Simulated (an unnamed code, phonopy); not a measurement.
## CaSe: energy less the reference against volume, fitted and tested on a withheld row

The database entry behind the starting cell differs from later determinations by our own check (0.1 to 0.3 % short, probably kX units), so it need not match the best structure at ambient conditions.

System: CaSe, 1 Ca and 1 Se in the cell, space group Fm-3m. From the study “CaSe (Fm-3m): phonons against volume”.

Method: DFT LDA, scalar-relativistic, plane waves, PAW (unnamed code). Settings shared by all rows: cutoff 420 eV.

Results; the value marked ? is withheld:

```
volume (Å³/atom)  energy less the reference (meV/atom)
          23.551                                  4.08
          23.915                                     ?
          24.279                                  0.00
          24.644                                  0.97
          25.008                                  3.74
          25.493                                 10.02
```

Q: What energy less the reference should the row at volume = 23.915 Å³/atom hold? Fit a suitable law to the other rows.

**Law.** Energy against volume follows the Birch–Murnaghan form, which is a polynomial in the Eulerian strain: second order (which fixes B′ at 4), a parabola in t = (V/24.644)^(−2/3) − 1. In symbols, E = c0 + c1 t + c2 t², with energy less the reference in meV/atom.

**Fit.** Least squares on 5 rows gives c0 = 0.96754, c1 = -192.087 and c2 = 9556.54.

```
volume (Å³/atom)           t  computed     fit  computed − fit
          23.551    0.030705      4.08   4.080           0.000
          24.279   0.0099974      0.00   0.002          -0.002
          24.644           0      0.97   0.968           0.002
          25.008  -0.0097273      3.74   3.740           0.000
          25.493   -0.022327     10.02  10.020           0.000
```

The slope vanishes at t = 0.01005, so the minimum lies at V = 24.644 × (1 + t)^(−3/2) = 24.28 Å³/atom. There B = V d²E/dV² = (4/9)(1 + t)² (d²E/dt²) / V = 57.2 GPa.

**Prediction.** At volume = 23.915 Å³/atom, t = 0.02022, so the law predicts 0.991 meV/atom. The computed value is 0.98 meV/atom, 0.011 below the prediction. The row lies between fitted rows, so this is an interpolation. The miss is 7 times the rms residual of the fit, 0.002.

Measured cost of this study's runs, whether or not they are used above (unnamed code, LDA, CaSe, 2 atoms, cutoff 420 eV), all on 4 threads of Arm Neoverse V2, shared host:

| run | k-mesh | q-mesh | runs | wall time |
| --- | --- | --- | --- | --- |
| SCF | 6×6×6 | – | 1 | 3.3 s |
| cell relaxation | 8×8×8 | – | 2 | 1 to 2.2 s each |
| DFPT phonons | 8×8×8 | 4×4×4 | 6 | 1.7 to 1.8 min each |
| SCF | 8×8×8 | – | 5 | 0.43 to 0.46 s each |

[Logs are printed without paths, hosts, clocks, repeated set-up lines and the standing remarks that a program may print on its own settings, such as how far it seeks lower states.]

[Hosts, paths, dates, database ids (printed as entryN), source tags and the programs' standing remarks are cut or masked in the printed files.]

[A step with changed settings may run another functional than the one named; its input shows which.]
